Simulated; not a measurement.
**Ga3Co: parallel and opposed starts**

Aim: find out whether Ga3Co carries moments, and which collinear order costs least.

Program: an electronic-structure code. Level of theory: PBEsol; plane-wave spin-polarised DFT, collinear, default PAW files, self-consistent single point. Results are calculated unless marked as measured.

## 1. The starting structure

The structure is tetragonal, space group P4_2/mnm (No. 136). Conventional cell: a = 6.237 Å, b = 6.237 Å, c = 6.435 Å, α = 90.00°, β = 90.00°, γ = 90.00°. Nearest to Ga lie 3 Co at 2.36 to 2.48 Å. Nearest to Ga lie 2 Co at 2.35 Å. Co has 8 Ga at 2.35 to 2.48 Å nearest. Farther neighbours are not listed.

## 2. Run 1 (ferro ++++)

The density is converged from the given moments; the state reached depends on that start.

All moments start parallel, the simplest order.

input.yaml reads:

```yaml
crystal:
  lattice:
    - [6.2365, 0.0, 0.0]
    - [0.0, 6.2365, 0.0]
    - [0.0, 0.0, 6.4347]
  atoms:
    - { symbol: Ga, position: [0.157, 0.157, 0.264] }
    - { symbol: Ga, position: [0.343, 0.657, 0.764] }
    - { symbol: Ga, position: [0.843, 0.843, 0.264] }
    - { symbol: Ga, position: [0.657, 0.343, 0.764] }
    - { symbol: Ga, position: [0.657, 0.343, 0.236] }
    - { symbol: Ga, position: [0.843, 0.843, 0.736] }
    - { symbol: Ga, position: [0.343, 0.657, 0.236] }
    - { symbol: Ga, position: [0.157, 0.157, 0.736] }
    - { symbol: Ga, position: [0.0, 0.5, 0.0] }
    - { symbol: Ga, position: [0.0, 0.5, 0.5] }
    - { symbol: Ga, position: [0.5, 0.0, 0.5] }
    - { symbol: Ga, position: [0.5, 0.0, 0.0] }
    - { symbol: Co, position: [0.343, 0.343, 0.0], spin: 2.0 }
    - { symbol: Co, position: [0.157, 0.843, 0.5], spin: 2.0 }
    - { symbol: Co, position: [0.657, 0.657, 0.0], spin: 2.0 }
    - { symbol: Co, position: [0.843, 0.157, 0.5], spin: 2.0 }
magnetization:
  spin_polarized: true
kpoints:
  mp_grid: { grid: [6, 6, 6] }
hamiltonian:
  xc: pbesol
scf:
  occupations: { method: fermi_dirac, width: 0.1 }
checkpoint:
  write: ground.run
  compress: false
  write_wavefunctions: false
  write_every: 100000
output:
  write_density: true
  write_potential: true
  elf: true
  volumetric_format: npy
```

On the command line:

```
$ dft run input.yaml --threads 16 --pin off --max-ram 30720MiB --backend cpu --events-out ev --progress --plain --runs-dir out
```

Numbers of over 12 decimals in the logs are rounded to 6 here.

What it wrote:

```text
Engine: dft, aarch64-unknown-linux-gnu
Pseudopotentials: kind: paw
Pseudopotential: Ga, paw, valence charge 13, recommended cutoff 420 eV (normal), Ga.paw
Pseudopotential: Co, paw, valence charge 17, recommended cutoff 420 eV (normal), Co.paw
Functional definition: PBEsol
  exchange = pbesol_x
  correlation = pbesol_c
Crystal: 16 atoms, lattice volume = 250.271 Å³
Basis set: ecut = 420 eV, 4913 PW (Γ)
Bands: 140, of which v1, the nominal top of the filled ones, is band 112 counted from 1 (111 counted from 0)
Symmetry: 16 space group operations
Space group: P42/mnm (ITA 136), of the structure as read, at distance tolerance 6.3e-5 Å
Magnetic group: BNS 136.495 (UNI 1155), of the structure as read, at distance tolerance 6.3e-5 Å
k-points: 40 of 216
Non-local potential: Ga, projectors of the file, l = 0: 2, l = 1: 2, l = 2: 3, l = 3: 1
Non-local potential: Co, projectors of the file, l = 0: 3, l = 1: 2, l = 2: 3, l = 3: 1
PAW form: soft (Blöchl's): semilocal exchange-correlation on the pseudo side does not see the compensation charge
PAW frozen core: Ga, regenerated for the run's functional, and the local potential with it (the file was generated under x = pbe(κ = 0.804, μ = 0.219515), c = pbe(β = 0.066725))
PAW frozen core: Co, regenerated for the run's functional, and the local potential with it (the file was generated under x = pbe(κ = 0.804, μ = 0.219515), c = pbe(β = 0.066725))
PAW one-centre angular grid: Ga, 590 points (default); XC on 64 Gauss nodes
PAW one-centre angular grid: Co, 590 points (default); XC on 64 Gauss nodes
Initial density: superposition of atomic densities (chi_scale 0.1, normalization cell)
Starting moments: Σ|m| = 8 μB on 4 of 16 sites
Initial wavefunctions: pseudopotential atomic-orbital guess
Functional: x = pbesol(κ = 0.804, μ = 0.123457), c = pbesol(β = 0.046)
SCF iter   1: F=—  HF=-65291.290715 eV  |F-HF|=—  |Δ(HF+E_count)|=         —  Δρ=9.88e-2 (↑9.88e-2 ↓8.97e-2)  dr2=9.17e0  dr2_m=1.91e1  M=1.095 μB ∫|m|=1.907 μB  β_m=0.30  ethr=3.10e-3  ⟨swp⟩=5.3  Hψ=38450  notcnv=0  defer=176
Mixer restart at iter 1: flushing history
preconditioner: auto → Kerker (q_TF=auto, 2.678 Å⁻¹)  [metal: Δε(μ)=0.002 eV  Ē_g=14.104 eV  σ=0.100 eV  W_gap=0.01  n_scr=80 (ndim 8)  ℏωp=32.5 eV  f_vac=0.001  D(μ)=7.59/eV (n_scr^D=56)]
spin=Collinear: Kerker preconditioning applied to the charge; magnetization (m = ρ↑ − ρ↓) channel mixes plain (no charge-response kernel on spin).
SCF iter   2: F=—  HF=-65291.935081 eV  |F-HF|=—  |Δ(HF+E_count)|=   6.44e-1  Δρ=8.31e-2 (↑6.29e-2 ↓8.31e-2)  dr2=9.70e0  dr2_m=1.15e1  M=0.754 μB ∫|m|=1.423 μB  β_m=0.65  ethr=3.10e-3  ⟨swp⟩=2.0  Hψ=13957  notcnv=0  defer=816
SCF iter   3: F=—  HF=-65297.609551 eV  |F-HF|=—  |Δ(HF+E_count)|=    5.67e0  Δρ=4.67e-2 (↑4.67e-2 ↓2.38e-2)  dr2=5.32e0  dr2_m=3.88e-1  M=0.135 μB ∫|m|=0.477 μB  β_m=0.58  ethr=3.10e-3  ⟨swp⟩=3.1  Hψ=23240  notcnv=0  defer=833
SCF iter   4: F=—  HF=-65295.174314 eV  |F-HF|=—  |Δ(HF+E_count)|=    2.44e0  Δρ=9.20e-3 (↑9.20e-3 ↓6.02e-3)  dr2=1.51e0  dr2_m=8.41e-3  M=0.005 μB ∫|m|=0.103 μB  β_m=0.62  ethr=2.38e-3  ⟨swp⟩=3.0  Hψ=23810  notcnv=0  defer=934
SCF iter   5: F=—  HF=-65294.951244 eV  |F-HF|=—  |Δ(HF+E_count)|=   2.23e-1  Δρ=9.33e-3 (↑9.33e-3 ↓8.96e-3)  dr2=4.62e-1  dr2_m=2.53e-4  M=0.009 μB ∫|m|=0.049 μB  β_m=0.63  ethr=6.74e-4  ⟨swp⟩=2.5  Hψ=17687  notcnv=0  defer=949
SCF iter   6: F=—  HF=-65295.079478 eV  |F-HF|=—  |Δ(HF+E_count)|=   1.28e-1  Δρ=1.03e-2 (↑1.03e-2 ↓9.71e-3)  dr2=6.14e-1  dr2_m=1.91e-4  M=0.009 μB ∫|m|=0.030 μB  β_m=0.82  ethr=2.06e-4  ⟨swp⟩=2.5  Hψ=20245  notcnv=0  defer=955
SCF iter   7: F=—  HF=-65295.135273 eV  |F-HF|=—  |Δ(HF+E_count)|=   5.58e-2  Δρ=1.87e-3 (↑1.08e-3 ↓1.87e-3)  dr2=2.01e-2  dr2_m=5.08e-4  M=-0.006 μB ∫|m|=0.013 μB  β_m=0.91  ethr=2.06e-4  ⟨swp⟩=2.0  Hψ=14835  notcnv=0  defer=960
SCF iter   8: F=—  HF=-65295.138070 eV  |F-HF|=—  |Δ(HF+E_count)|=   2.80e-3  Δρ=8.20e-4 (↑8.20e-4 ↓7.10e-4)  dr2=5.59e-3  dr2_m=8.88e-6  M=-0.001 μB ∫|m|=0.003 μB  β_m=0.95  ethr=8.99e-6  ⟨swp⟩=2.0  Hψ=21786  notcnv=0  defer=943
SCF iter   9: F=—  HF=-65295.137778 eV  |F-HF|=—  |Δ(HF+E_count)|=   2.92e-4  Δρ=2.58e-4 (↑2.58e-4 ↓2.48e-4)  dr2=7.28e-4  dr2_m=9.93e-7  M=-0.001 μB ∫|m|=0.001 μB  β_m=0.70  ethr=2.49e-6  ⟨swp⟩=2.0  Hψ=18805  notcnv=0  defer=943
SCF iter  10: F=—  HF=-65295.137284 eV  |F-HF|=—  |Δ(HF+E_count)|=   4.95e-4  Δρ=1.37e-4 (↑1.37e-4 ↓1.23e-4)  dr2=1.00e-4  dr2_m=4.20e-7  M=0.000 μB ∫|m|=0.001 μB  β_m=0.85  ethr=3.25e-7  ⟨swp⟩=2.0  Hψ=18896  notcnv=0  defer=943
SCF iter  11: F=—  HF=-65295.137273 eV  |F-HF|=—  |Δ(HF+E_count)|=   1.04e-5  Δρ=4.37e-5 (↑4.12e-5 ↓4.37e-5)  dr2=2.50e-5  dr2_m=2.70e-8  M=-0.000 μB ∫|m|=0.000 μB  β_m=0.93  ethr=4.47e-8  ⟨swp⟩=2.0  Hψ=12926  notcnv=0  defer=943
SCF iter  12: F=—  HF=-65295.137275 eV  |F-HF|=—  |Δ(HF+E_count)|=   1.57e-6  Δρ=9.63e-6 (↑9.59e-6 ↓9.63e-6)  dr2=1.51e-6  dr2_m=3.44e-9  M=-0.000 μB ∫|m|=0.000 μB  β_m=0.96  ethr=1.11e-8  ⟨swp⟩=2.0  Hψ=13157  notcnv=0  defer=943
SCF iter  13: F=—  HF=-65295.137275 eV  |F-HF|=—  |Δ(HF+E_count)|=   1.33e-7  Δρ=6.66e-6 (↑6.54e-6 ↓6.66e-6)  dr2=3.82e-7  dr2_m=1.60e-10  M=-0.000 μB ∫|m|=0.000 μB  β_m=0.97  ethr=6.73e-10  ⟨swp⟩=2.0  Hψ=13821  notcnv=0  defer=943
SCF iter  14: F=—  HF=-65295.137275 eV  |F-HF|=—  |Δ(HF+E_count)|=   2.26e-8  Δρ=3.96e-6 (↑3.78e-6 ↓3.96e-6)  dr2=1.20e-7  dr2_m=2.47e-11  M=-0.000 μB ∫|m|=0.000 μB  β_m=0.73  ethr=1.71e-10  ⟨swp⟩=2.0  Hψ=14879  notcnv=0  defer=943
SCF iter  15: F=-65295.137275 eV  HF=-65295.137275 eV  |F-HF|=8.95e-10  |Δ(HF+E_count)|=   3.22e-8  Δρ=3.69e-7 (↑3.56e-7 ↓3.69e-7)  dr2=1.98e-9  dr2_m=6.43e-12  M=0.000 μB ∫|m|=0.000 μB  ethr=4.46e-11  ⟨swp⟩=7.7  Hψ=45599  notcnv=0
SCF 1 converged in 15 iterations: F = -65295.137275 eV  dr2 = 1.98e-9
  greatest PAW one-centre occupation: 1.001 electrons in one spin orbital (limit 2), on the Co atom at site 15 (counted from 0), in its partial waves of l = 1
WARN: the starting moments were not kept: the SCF closed with an absolute magnetisation of 4.3e-6 μB, where they sum to 8 μB in size (4 sites). That is at most 0.1 of that sum. Measured as dr2_m measures the in/out step, that magnetisation stands 3.0e-12 eV from none, at or under the dr2_threshold of 1.0e-7 eV: it is no larger than a step whose dr2_m would equal this threshold. The system may hold no moment; this SCF [...]
SCF converged after 15 iterations
Magnetization: 0.0000 μB (112.0000 up, 112.0000 down)
Absolute magnetization: 0.0000 μB (∫|ρ↑−ρ↓|, with the PAW one-centre terms)
Spin contamination: 0.0000 ħ² per cell (⟨S²⟩ above its minimum at these occupations)
Per-site moments (μB) at R_I (Å): [(-2.8308407453341065e-9, 0.974141), (-2.83084100997703e-9, 0.974141), (-2.830841104144714e-9, 0.974141), (-2.8308409579862936e-9, 0.974141), (-2.830841012686235e-9, 0.974141), (-2.8308409390838406e-9, 0.974141), (-2.8308408674582118e-9, 0.974141), (-2.8308405690149093e-9, 0.974141), (5.972023973569853e-9, 0.970430), (5.972023655082976e-9, 0.970430), (5.972023780574445e-9, 0.970430), (5.972024051689228e-9, 0.970430), (3.0736334638428237e-7, 0.970430), (3.0736334651530725e-7, 0.970430), (3.0736334604521804e-7, 0.970430), (3.073633464192013e-7, 0.970430)]
Free energy (F): -65295.137275 eV
Harris-Foulkes:  -65295.137275 eV  (|F-HF|=8.95e-10)
Internal energy: -65294.957878 eV  (E = F + TS)
E sigma→0 (E₀):  -65295.047576 eV
Entropy (-TS):   -0.179397 eV (-11.212 meV/atom)
Fermi energy:    12.192330 eV
--- Per-component energies (eV) ---
  E_band       = -1502.340396
  E_kinetic    = 3221.073421
  E_local      = -36641.928357  (includes V_loc(G=0)·N_el)
  E_nonlocal   = 6928.487440
  E_hartree    = 16693.504603
  E_xc         = -1462.739611
  E_vxc        = -1527.038715  (∫ρ·V_xc dr)
  E_paw        = -29315.382051  (= ΣΔE_a)
  E_vpaw       = -6869.941986  (= ΣTr[D̂ρ^β])
  E_aug_tail   = -0.001224  (compensation charges beyond the density's cutoff)
  E_ewald      = -24729.081510
  E_core_change = 11.109411  (= ΣΔE_core)
  E_smearing   = -0.179397  (= −TS)
  E_closure    = 0.000000  (closes the sum)
  Σ components = -65295.137275   (vs F -65295.137275, Δ=0.00e0)
--- Band table (eV; the first three rows and the last of 80) ---
  k-point 0 ↑: bands = [... 108 lower, 10.8794, 10.8794, 11.7956, 11.8063, 11.8998, 11.8998, 12.1717, 13.0239, ... 24 higher]
  k-point 1 ↑: bands = [... 108 lower, 10.8308, 10.8308, 11.7746, 11.9533, 12.0747, 12.0747, 12.3110, 12.8041, ... 24 higher]
  k-point 2 ↑: bands = [... 108 lower, 10.7473, 10.7625, 11.7374, 12.3970, 12.4309, 12.4309, 12.5034, 12.5730, ... 24 higher]
  k-point 39 ↓: bands = [... 108 lower, 11.2688, 11.2688, 12.3795, 12.3795, 12.7383, 12.7383, 13.0886, 13.0886, ... 24 higher]
```

The job ended after 26 s (16 threads of Arm Neoverse V2, shared host; peak memory 4.1 GiB).

The site moment vanishes on all atoms.

The run ends non-magnetic by the rule used here (no moment over 0.15 μB; the largest is 0.000).

Valence density in the ab plane at fractional z = 0.000, with atoms of Ga and Co within 0.2 Å of it. It is the smooth field of the valence electrons, not physical close to the nuclei.

Values in e/Å³, 9 rows by 16 columns, each cell a mean:
```
 0  0  0  0  0  0  1  6 11  2  0  0  0  0  0  0
 0  0  0  0  0  0  0  0  0  1  1  1  0  0  0  0
 0  0  0  0  0  0  0  0  1  5 23 14  2  0  0  0
 5  1  0  0  0  0  0  0  1  4 18 11  2  0  1  3
28  4  1  0  1  1  1  0  0  0  0  0  0  0  1 15
 1  1  0  1  6 30 17  2  0  0  0  0  0  0  0  1
 0  0  0  1  3 12  7  1  0  0  0  0  0  0  0  0
 0  0  0  0  0  0  0  1  1  0  0  0  0  0  0  0
 0  0  0  0  0  0  1 12 23  4  0  0  0  0  0  0
```
Columns run along a (6.2 Å), rows up along b (6.2 Å). Atoms in or near the plane, at fractional coordinates: Ga at (0.00, 0.50), Ga at (0.50, 0.00), Co at (0.34, 0.34), Co at (0.66, 0.66).

ELF in the ab plane at fractional z = 0.000, with atoms of Ga and Co within 0.2 Å of it. It is the smooth field of the valence electrons, not physical close to the nuclei.

Ten even steps from '_' (0.05) to '@' (0.97), each cell a mean:
```
________..::::______..::--::....__
________..::::::..::--------::::..
________..::----------::::::--::..
..______..::--==--::::::....::--::
::........::::--....++##==..::----
::::::::::::::::..::%%@@##::::--::
..::::------::::..::**%%++::----..
____::==--::::::::..::::..::--::__
..__::--........::::......----..__
__..--::::==++::..::::::--==--::__
::::--::==@@@@++..::::::::----::::
::----..--%%@@==..::--::::::::::::
::----....--==::..----::..........
..::--::....::::--==--::..________
..::::----------::::::::..________
__..::::----::..____::::..________
____....::::::__..__..::::..______
```
Columns run along a (6.2 Å), rows up along b (6.2 Å). Atoms in or near the plane, at fractional coordinates: Ga at (0.00, 0.50), Ga at (0.50, 0.00), Co at (0.34, 0.34), Co at (0.66, 0.66).

## 3. Order 2, typed as antiferro ++−−

Opposed moments come next; the k mesh has the same density, so that energies compare.

input.yaml, as its differences from that of step 2:

```diff
@@ -20,4 +20,4 @@
     - { symbol: Co, position: [0.157, 0.843, 0.5], spin: 2.0 }
-    - { symbol: Co, position: [0.657, 0.657, 0.0], spin: 2.0 }
-    - { symbol: Co, position: [0.843, 0.157, 0.5], spin: 2.0 }
+    - { symbol: Co, position: [0.657, 0.657, 0.0], spin: -2.0 }
+    - { symbol: Co, position: [0.843, 0.157, 0.5], spin: -2.0 }
 magnetization:
@@ -35,6 +35 @@
   write_every: 100000
-output:
-  write_density: true
-  write_potential: true
-  elf: true
-  volumetric_format: npy
```

What it wrote:

```text
[...]
Crystal: 16 atoms, lattice volume = 250.271 Å³
Basis set: ecut = 420 eV, 4913 PW (Γ)
Bands: 140, of which v1, the nominal top of the filled ones, is band 112 counted from 1 (111 counted from 0)
Symmetry: 4 space group operations
[...]
k-points: 64 of 216 (time reversal used)
[...]
Starting moments: Σ|m| = 8 μB on 4 of 16 sites
Starting magnetic order: antiferromagnet; an inversion exchanges its spin sublattices: spin-degenerate at every k-point
[...]
SCF iter   1: F=—  HF=-65291.311655 eV  |F-HF|=—  |Δ(HF+E_count)|=         —  Δρ=9.43e-2 (↑9.43e-2 ↓9.43e-2)  dr2=9.16e0  dr2_m=1.91e1  M=-0.000 μB ∫|m|=1.857 μB  β_m=0.30  ethr=3.10e-3  ⟨swp⟩=5.2  Hψ=61207  notcnv=0  defer=589
[...]
SCF iter  17: F=-65295.137275 eV  HF=-65295.137275 eV  |F-HF|=1.25e-8  |Δ(HF+E_count)|=   5.57e-9  Δρ=1.43e-6 (↑1.43e-6 ↓1.43e-6)  dr2=1.56e-8  dr2_m=2.58e-13  M=0.000 μB ∫|m|=0.000 μB  ethr=2.32e-11  ⟨swp⟩=1.0  Hψ=39514  notcnv=0
SCF 1 converged in 17 iterations: F = -65295.137275 eV  dr2 = 1.56e-8
[...]
SCF converged after 17 iterations
Magnetization: 0.0000 μB (112.0000 up, 112.0000 down)
Absolute magnetization: 0.0000 μB (∫|ρ↑−ρ↓|, with the PAW one-centre terms)
[...]
Per-site moments (μB) at R_I (Å): [(-2.2829978697141462e-10, 0.974141), (-2.2829951585729825e-10, 0.974141), (-2.2136360700571064e-10, 0.974141), (-2.213633507175453e-10, 0.974141), (-2.21363581890148e-10, 0.974141), (-2.2136349153909879e-10, 0.974141), (-2.2829942429730798e-10, 0.974141), (-2.2829977844626393e-10, 0.974141), (-8.19767729407288e-10, 0.970430), (-8.740351579512927e-10, 0.970430), (-8.197679273483711e-10, 0.970430), (-8.740356110963502e-10, 0.970430), (9.477062928853194e-8, 0.970430), (9.477062934037087e-8, 0.970430), (-8.25794088507818e-8, 0.970430), (-8.25794088288449e-8, 0.970430)]
Free energy (F): -65295.137275 eV
[...]
Internal energy: -65294.957878 eV  (E = F + TS)
E sigma→0 (E₀):  -65295.047576 eV
Entropy (-TS):   -0.179396 eV (-11.212 meV/atom)
Fermi energy:    12.192319 eV
[...]
--- Band table (eV; the first three rows and the last of 128) ---
  k-point 0 ↑: bands = [... 108 lower, 10.8794, 10.8794, 11.7956, 11.8062, 11.8997, 11.8997, 12.1716, 13.0239, ... 24 higher]
  k-point 1 ↑: bands = [... 108 lower, 10.8308, 10.8308, 11.7746, 11.9532, 12.0747, 12.0747, 12.3110, 12.8041, ... 24 higher]
  k-point 2 ↑: bands = [... 108 lower, 10.7473, 10.7625, 11.7374, 12.3970, 12.4309, 12.4309, 12.5033, 12.5730, ... 24 higher]
  k-point 63 ↓: bands = [... 108 lower, 11.2688, 11.2688, 12.3795, 12.3795, 12.7383, 12.7383, 13.0886, 13.0886, ... 24 higher]
```

Wall time 3.8 min (16 threads); peak memory 6 GiB; 59 min of CPU time.

The site moment vanishes on all atoms.

The run ends non-magnetic by the rule used here (no moment over 0.15 μB; the largest is 0.000).

## 4. Run 3 (antiferro +−+−)

The density is converged from the given moments; the state reached depends on that start.

input.yaml, as its differences from that of step 3:

```diff
@@ -19,4 +19,4 @@
     - { symbol: Co, position: [0.343, 0.343, 0.0], spin: 2.0 }
-    - { symbol: Co, position: [0.157, 0.843, 0.5], spin: 2.0 }
-    - { symbol: Co, position: [0.657, 0.657, 0.0], spin: -2.0 }
+    - { symbol: Co, position: [0.157, 0.843, 0.5], spin: -2.0 }
+    - { symbol: Co, position: [0.657, 0.657, 0.0], spin: 2.0 }
     - { symbol: Co, position: [0.843, 0.157, 0.5], spin: -2.0 }
```

What it wrote:

```text
[...]
Crystal: 16 atoms, lattice volume = 250.271 Å³
Basis set: ecut = 420 eV, 4913 PW (Γ)
Bands: 140, of which v1, the nominal top of the filled ones, is band 112 counted from 1 (111 counted from 0)
Symmetry: 8 space group operations
[...]
k-points: 52 of 216
[...]
Starting moments: Σ|m| = 8 μB on 4 of 16 sites
[...]
k-point 0 ↑: bands = [... 108 lower, 10.8794, 10.8794, 11.7956, 11.8063, 11.8998, 11.8998, 12.1717, 13.0239, ... 24 higher]
  k-point 1 ↑: bands = [... 108 lower, 10.8308, 10.8308, 11.7746, 11.9533, 12.0747, 12.0747, 12.3110, 12.8041, ... 24 higher]
  k-point 2 ↑: bands = [... 108 lower, 10.7473, 10.7625, 11.7374, 12.3970, 12.4309, 12.4309, 12.5034, 12.5730, ... 24 higher]
  k-point 51 ↓: bands = [... 108 lower, 11.2688, 11.2688, 12.3795, 12.3795, 12.7383, 12.7383, 13.0886, 13.0886, ... 24 higher]
[key lines of the parts left out:]
SCF converged after 17 iterations
Magnetization: -0.0000 μB (112.0000 up, 112.0000 down)
Free energy (F): -65295.137275 eV
Fermi energy:    12.192328 eV
```

Elapsed: 1.7 min, on 16 threads; peak memory 5.7 GiB; 27 min of CPU time.

The site moment vanishes on all atoms.

The run ends non-magnetic by the rule used here (no moment over 0.15 μB; the largest is 0.000).

## 5. Run 4 (ferri +++−)

input.yaml, as its differences from that of step 4:

```diff
@@ -19,3 +19,3 @@
     - { symbol: Co, position: [0.343, 0.343, 0.0], spin: 2.0 }
-    - { symbol: Co, position: [0.157, 0.843, 0.5], spin: -2.0 }
+    - { symbol: Co, position: [0.157, 0.843, 0.5], spin: 2.0 }
     - { symbol: Co, position: [0.657, 0.657, 0.0], spin: 2.0 }
```

What it wrote:

```text
[...]
Crystal: 16 atoms, lattice volume = 250.271 Å³
Basis set: ecut = 420 eV, 4913 PW (Γ)
Bands: 140, of which v1, the nominal top of the filled ones, is band 112 counted from 1 (111 counted from 0)
[... 1 set-up line left out ...]
[...]
k-points: 52 of 216 (time reversal used)
[...]
Starting moments: Σ|m| = 8 μB on 4 of 16 sites
[...]
k-point 0 ↑: bands = [... 108 lower, 10.8794, 10.8794, 11.7957, 11.8063, 11.8998, 11.8998, 12.1717, 13.0239, ... 24 higher]
  k-point 1 ↑: bands = [... 108 lower, 10.8308, 10.8308, 11.7746, 11.9533, 12.0747, 12.0748, 12.3111, 12.8041, ... 24 higher]
  k-point 2 ↑: bands = [... 108 lower, 10.7473, 10.7625, 11.7374, 12.3970, 12.4309, 12.4309, 12.5034, 12.5730, ... 24 higher]
  k-point 51 ↓: bands = [... 108 lower, 11.2688, 11.2688, 12.3795, 12.3795, 12.7383, 12.7383, 13.0886, 13.0886, ... 24 higher]
[key lines of the parts left out:]
SCF converged after 18 iterations
Magnetization: 0.0000 μB (112.0000 up, 112.0000 down)
Free energy (F): -65295.137275 eV
Fermi energy:    12.192334 eV
```

Elapsed: 3.6 min, on 16 threads; peak memory 5.3 GiB.

The run ends non-magnetic by the rule used here (no moment over 0.15 μB; the largest is 0.000).

## 6. What came out

- lowest state found: non-magnetic
- starts that kept a moment: 0 of 4

What this shows: None of the 4 starts keeps a moment, so these runs find no magnetism at this level; orders in larger cells may still exist. The runs' energies spread over under 0.001 meV an atom.

Caveats: Only free energies at a smearing of 0.1 eV are compared; with states at the Fermi level the differences shift at zero width. Only the starts of this study were tried, which is no proof of the ground state: further patterns and wavevectors are not in the ranking. The cell is a database entry; whether it is the phase that this substance takes at low temperature was not checked, so the results belong to this structure alone.

[Logs and program files are shortened in this print: banners, set-up blocks, solver, clock and traceback lines can be left out without a mark of their own.]

[Logs are printed without paths, hosts, clocks, repeated set-up lines and the standing remarks that a program may print on its own settings, such as how far it seeks lower states.]

[Hosts, paths, dates, database ids (printed as entryN), source tags and the programs' standing remarks are cut or masked in the printed files.]

[Where a cell is said to come from a database of computed structures, the database is the Materials Project.]
